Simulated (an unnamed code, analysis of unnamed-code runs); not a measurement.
# A hop of H in Li9S3N (Pm-3m), charge 0, part 4 of 4

Aim: the barrier of one jump in Li9S3N (Pm-3m) at charge 0: H transfer from N to Li. The model is a cell of 104 host atoms with 1 H put in; H is the atom that moves.

unnamed code; plane-wave PAW DFT, PBEsol; nudged elastic band between two relaxed defect structures.

So far, barrier forward (eV): step 4 (nudged elastic band, charge 0, PBEsol) 0.472; step 6 (barrier from single points, PBEsol, denser k-mesh) 0.470; step 8 (barrier from single points, LDA, LDA PBEsol, analysis of unnamed-code runs) 0.507.

## 9. Single point at the top of the path, PBEsol

A single point at the top of the band gives the levels near the gap and the populations there.

This step: plane-wave PAW DFT, PBEsol; single point of a defect supercell on a structure of the PBEsol path.

q0_M1.top.probe/input.yaml reads:

```yaml
crystal:
  lattice:
    - [10.90945599, 0.0, 0.0]
    - [0.0, 10.90945599, 0.0]
    - [0.0, 0.0, 10.90945599]
  atoms:
    - { symbol: Li, position: [0.39192735, 0.10806864, 0.39215864] }
    - { symbol: Li, position: [0.10834353, 0.10803972, 0.10859246] }
    - { symbol: Li, position: [0.38738704, 0.38771411, 0.38821401] }
    - { symbol: Li, position: [0.10854843, 0.39157938, 0.10833823] }
    - { symbol: Li, position: [0.39206249, 0.10810248, 0.10865592] }
    - { symbol: Li, position: [0.39191786, 0.3915982, 0.10863433] }
    - { symbol: Li, position: [0.24795382, 0.24698884, 0.24758993] }
    - { symbol: Li, position: [0.11299952, 0.39229347, 0.39286597] }
    - { symbol: Li, position: [0.10853513, 0.10774929, 0.39213718] }
    - { symbol: S, position: [0.25023296, 0.24894259, 0.00054725] }
    - { symbol: S, position: [0.00078889, 0.24984785, 0.25041442] }
    - { symbol: S, position: [0.25023261, -1.973e-05, 0.24949425] }
    - { symbol: "N", position: [-7.56e-05, -5.476e-05, 0.00049973] }
    - { symbol: Li, position: [0.39220753, 0.10831419, 0.89240352] }
    - { symbol: Li, position: [0.10857747, 0.10781445, 0.6088556] }
    - { symbol: Li, position: [0.39176347, 0.39139083, 0.89262383] }
    - { symbol: Li, position: [0.11271551, 0.39198561, 0.60819557] }
    - { symbol: Li, position: [0.39172504, 0.107747, 0.6089674] }
    - { symbol: Li, position: [0.38746472, 0.38791647, 0.61285341] }
    - { symbol: Li, position: [0.24805111, 0.2472164, 0.75321707] }
    - { symbol: Li, position: [0.10860067, 0.39159825, 0.89272073] }
    - { symbol: Li, position: [0.10824866, 0.10794511, 0.89220218] }
    - { symbol: S, position: [0.25016072, 0.24502233, 0.50062598] }
    - { symbol: S, position: [0.00064545, 0.24981964, 0.75064017] }
    - { symbol: S, position: [0.25022063, -0.00011652, 0.75148538] }
    - { symbol: "N", position: [-0.00055068, -5.414e-05, 0.50050305] }
    - { symbol: Li, position: [0.38750058, 0.61236823, 0.38840746] }
    - { symbol: Li, position: [0.10857751, 0.60830485, 0.10838861] }
    - { symbol: Li, position: [0.39175817, 0.89205727, 0.39194202] }
    - { symbol: Li, position: [0.10824438, 0.89165207, 0.10849805] }
    - { symbol: Li, position: [0.39171685, 0.60841836, 0.1083069] }
    - { symbol: Li, position: [0.39220614, 0.8918564, 0.10885729] }
    - { symbol: Li, position: [0.24802302, 0.75267907, 0.24775571] }
    - { symbol: Li, position: [0.10859913, 0.89213796, 0.39215414] }
    - { symbol: Li, position: [0.11266039, 0.60762936, 0.39254842] }
    - { symbol: S, position: [0.2502195, 0.75093734, 0.00044718] }
    - { symbol: S, position: [0.00063933, 0.75008143, 0.25037687] }
    - { symbol: S, position: [0.25016798, 0.5000944, 0.24564636] }
    - { symbol: "N", position: [-0.00055123, 0.49994161, 0.00053369] }
    - { symbol: Li, position: [0.39185321, 0.60853822, 0.89267658] }
    - { symbol: Li, position: [0.11308113, 0.60759199, 0.6081631] }
    - { symbol: Li, position: [0.39217021, 0.89168672, 0.89223744] }
    - { symbol: Li, position: [0.10845228, 0.89177666, 0.60858122] }
    - { symbol: Li, position: [0.38737312, 0.61228214, 0.61277366] }
    - { symbol: Li, position: [0.39184122, 0.8921132, 0.60909756] }
    - { symbol: Li, position: [0.24788808, 0.75287981, 0.75347513] }
    - { symbol: Li, position: [0.10842896, 0.89194084, 0.89249572] }
    - { symbol: Li, position: [0.10844527, 0.60801508, 0.89236081] }
    - { symbol: S, position: [0.25010335, 0.75484082, 0.50030548] }
    - { symbol: S, position: [0.00076644, 0.75003711, 0.75060461] }
    - { symbol: S, position: [0.2501, 0.4997694, 0.7554692] }
    - { symbol: "N", position: [0.00200245, 0.49995199, 0.50052503] }
    - { symbol: Li, position: [0.89193424, 0.10856234, 0.39219968] }
    - { symbol: Li, position: [0.60924798, 0.10834799, 0.10889651] }
    - { symbol: Li, position: [0.89390176, 0.3915773, 0.39214973] }
    - { symbol: Li, position: [0.60915313, 0.39130907, 0.10871756] }
    - { symbol: Li, position: [0.89174568, 0.10824706, 0.10880522] }
    - { symbol: Li, position: [0.89193801, 0.39163447, 0.10913866] }
    - { symbol: Li, position: [0.75201847, 0.24930741, 0.24986173] }
    - { symbol: Li, position: [0.61006495, 0.38930122, 0.38986883] }
    - { symbol: Li, position: [0.60915145, 0.10814802, 0.3918664] }
    - { symbol: S, position: [0.75056723, 0.24977639, 0.00053124] }
    - { symbol: S, position: [0.50060926, 0.24963049, 0.25018778] }
    - { symbol: S, position: [0.75056361, -3.028e-05, 0.25033347] }
    - { symbol: "N", position: [0.50084292, -6.349e-05, 0.00048299] }
    - { symbol: Li, position: [0.89197047, 0.10850301, 0.89223736] }
    - { symbol: Li, position: [0.60929772, 0.10823938, 0.60897874] }
    - { symbol: Li, position: [0.89166705, 0.39156714, 0.89217803] }
    - { symbol: Li, position: [0.6097795, 0.38907446, 0.61094771] }
    - { symbol: Li, position: [0.89163389, 0.108261, 0.60884433] }
    - { symbol: Li, position: [0.89403741, 0.39168639, 0.60907631] }
    - { symbol: Li, position: [0.75200272, 0.24937129, 0.75110973] }
    - { symbol: Li, position: [0.60933524, 0.39152204, 0.89225685] }
    - { symbol: Li, position: [0.60912161, 0.10821427, 0.89191386] }
    - { symbol: S, position: [0.75043693, 0.25015592, 0.50051109] }
    - { symbol: S, position: [0.50060771, 0.24960979, 0.75081109] }
    - { symbol: S, position: [0.75055779, -9.049e-05, 0.75066373] }
    - { symbol: "N", position: [0.50110355, -6.803e-05, 0.50049091] }
    - { symbol: Li, position: [0.89401922, 0.60850338, 0.39225813] }
    - { symbol: Li, position: [0.60929753, 0.60841731, 0.10881124] }
    - { symbol: Li, position: [0.89165948, 0.89160435, 0.3921274] }
    - { symbol: Li, position: [0.60911665, 0.89137253, 0.1087626] }
    - { symbol: Li, position: [0.89162523, 0.60827837, 0.10883717] }
    - { symbol: Li, position: [0.89197241, 0.89168111, 0.10906121] }
    - { symbol: Li, position: [0.75200056, 0.75056106, 0.24991457] }
    - { symbol: Li, position: [0.60933663, 0.89168543, 0.39208515] }
    - { symbol: Li, position: [0.60978923, 0.61040997, 0.38961642] }
    - { symbol: S, position: [0.75055554, 0.75010809, 0.00047516] }
    - { symbol: S, position: [0.5006099, 0.75027496, 0.25014502] }
    - { symbol: S, position: [0.75043448, 0.49994742, 0.2507267] }
    - { symbol: "N", position: [0.50110534, 0.49993409, 0.00050594] }
    - { symbol: Li, position: [0.89184837, 0.60852364, 0.89225696] }
    - { symbol: Li, position: [0.61010865, 0.61049236, 0.61105549] }
    - { symbol: Li, position: [0.89182826, 0.89155146, 0.89210929] }
    - { symbol: Li, position: [0.6090813, 0.89141572, 0.60884861] }
    - { symbol: Li, position: [0.89396129, 0.60829206, 0.60886308] }
    - { symbol: Li, position: [0.89184836, 0.89167846, 0.60908586] }
    - { symbol: Li, position: [0.75196736, 0.75055147, 0.75111062] }
    - { symbol: Li, position: [0.60935008, 0.89160825, 0.89216267] }
    - { symbol: Li, position: [0.60908498, 0.60828973, 0.8919905] }
    - { symbol: S, position: [0.75041816, 0.74972215, 0.50048628] }
    - { symbol: S, position: [0.50063901, 0.75023062, 0.75078955] }
    - { symbol: S, position: [0.75041734, 0.49992522, 0.75028954] }
    - { symbol: "N", position: [0.5055956, 0.49986453, 0.50037143] }
    - { symbol: H, position: [0.35378614, 0.50000969, 0.50073321] }
basis:
  ecutwfc: 420
  xc_grid: 2
hamiltonian:
  xc: pbesol
kpoints:
  mp_grid: { grid: [1, 1, 1], shift: [0.25, 0.25, 0.25] }
magnetization:
  spin_polarized: true
  initial_magnetization: 1
  spin_locking: { lock_magnetization: hard }
scf:
  occupations: { method: fixed }
  max_iter: 120
output:
  forces: true
  eigenvalues: true
  eigenstates: { localisation: true }
  populations: true
  write_density: true
  write_potential: true
  volumetric_format: npy
  elf: true
checkpoint:
  write: "../q0_M1.top.probe.run"
  compress: false
  write_wavefunctions: false
  write_every: 100000
```

Run with:

```
dft run input.yaml --threads 32 --pin off --max-ram 84787MiB --backend cuda --events-out ev --progress --plain --runs-dir out --max-vram 78GiB
```

What it wrote:

```text
[...]
Crystal: 105 atoms, lattice volume = 1298.402 Å³
Basis set: ecut = 420 eV, 25413 PW (Γ), exchange–correlation on 150×150×150 points (8 copies of the dense FFT grid, shifted against one another)
Bands: 306, of which v1, the nominal top of the filled ones, is band 201 counted from 1 (200 counted from 0)
[...]
SCF iter   2: F=—  HF=-39010.233057 eV  |F-HF|=—  |Δ(HF+E_count)|=    9.26e0  Δρ=1.28e-2 (↑1.20e-2 ↓1.28e-2)  dr2=1.39e1  dr2_m=1.07e-1  M=1.000 μB ∫|m|=1.012 μB  β_m=0.44  ethr=3.10e-3  ⟨swp⟩=2.0  Hψ [...]
[...]
SCF iter   5: F=—  HF=-39006.061014 eV  |F-HF|=—  |Δ(HF+E_count)|=   9.20e-3  Δρ=1.03e-3 (↑1.03e-3 ↓9.52e-4)  dr2=6.02e-2  dr2_m=1.19e-4  M=1.000 μB ∫|m|=1.077 μB  β_m=0.59  ethr=3.03e-5  ⟨swp⟩=3.0  H [...]
SCF iter   6: F=—  HF=-39006.054567 eV  |F-HF|=—  |Δ(HF+E_count)|=   6.45e-3  Δρ=2.73e-4 (↑2.57e-4 ↓2.73e-4)  dr2=2.87e-3  dr2_m=3.33e-5  M=1.000 μB ∫|m|=1.079 μB  β_m=0.75  ethr=1.50e-5  ⟨swp⟩=2.5  H [...]
[...]
SCF 1 converged in 11 iterations: F = -39006.057252 eV  dr2 = 1.94e-8
[...]
SCF converged after 11 iterations
[...]
--- Löwdin populations: 105 sites ---
[...]
spilling = 0.015968 (of n_electrons = 401.000000)
[...]
```

The job ended after 2.5 s (1 × NVIDIA GB200 with 32 threads of Arm Neoverse V2, shared host; peak memory 1.5 GiB; 15 s of CPU time).

Read from the output:

- free energy: -39006.0573 eV
- total moment: 1 μB
- integral of the absolute spin density: 1.080 μB
- spin contamination: 0.002648

States next to the filling edge at the first k-point, on the run's own zero (eigenstates.tsv). The participation number counts the atoms that a state is spread over, of 105; bands count from 0.

```
spin  band  energy (eV)  occupation  participation  largest share on  share
down   194        3.477        1.00           12.0               N52   0.21
down   195        3.507        1.00           18.2               N78   0.12
down   196        3.521        1.00           13.7               N65   0.19
down   197        3.532        1.00           11.3               N26   0.18
down   198        3.617        1.00           19.3               N52   0.13
down   199        3.623        1.00           20.5               N52   0.12
down   200        5.986        0.00            9.2              H105   0.23
down   201        6.642        0.00           91.9              Li69   0.01
down   202        6.876        0.00           87.8              N104   0.04
down   203        7.109        0.00           67.3               Li7   0.03
down   204        7.507        0.00           98.9               N13   0.02
  up   195        3.505        1.00           18.2               N78   0.12
  up   196        3.517        1.00           13.3               N65   0.20
  up   197        3.530        1.00           11.1               N26   0.18
  up   198        3.612        1.00           19.5               N52   0.12
  up   199        3.619        1.00           19.9               N52   0.12
  up   200        5.154        1.00            6.1              N104   0.28
  up   201        6.641        0.00           91.9              Li14   0.01
  up   202        6.796        0.00           94.6              N104   0.02
  up   203        7.073        0.00           59.8              Li46   0.04
  up   204        7.477        0.00           97.7              Li60   0.02
  up   205        7.512        0.00           99.4               N78   0.01
```

Under PBEsol at one point at (¼, ¼, ¼), the highest filled state is spin up, spread over 6 of 105 atoms, and the lowest empty one, 0.83 eV above it, is spin down, spread over 9 of 105 atoms.

The largest moments in the atoms' spheres: N104 0.23, H105 0.16, S23 0.01, S38 0.01, S51 0.01, S49 0.01 μB.

## 10. Summary of results

```yaml
barrier_forward: 0.47 eV
barrier_backward: 0.03 eV
end_less_start: 0.44 eV
hop_length: 1.02 Å
band_iterations_as_the_log_counts_them: 7
barrier_from_single_points_pbesol_denser_k_mesh: 0.47 eV
barrier_from_single_points_lda: 0.51 eV
```

In words: The top of the band lies 0.47 eV above the start and 0.03 eV above the end. The ends differ by 0.44 eV, so they aren't like places or like states; the smaller barrier is only the way out of the higher one. For hydrogen, zero-point energy and tunnelling change the rate much, so no rate follows from this barrier alone. Across functionals on this path (PBEsol 0.472 and LDA 0.507 eV) the forward values spread by 0.035 eV. The order of the top as a saddle was not checked for all atoms, so a bent path could be lower. What this leaves open: one k-point off the zone centre stands for the whole zone; PBEsol makes the gap too small and tends to spread out bound carriers.

[Logs are printed without paths, hosts, clocks, repeated set-up lines and the standing remarks that a program may print on its own settings, such as how far it seeks lower states.]

[Hosts, paths, dates, database ids (printed as entryN), source tags and the programs' standing remarks are cut or masked in the printed files.]
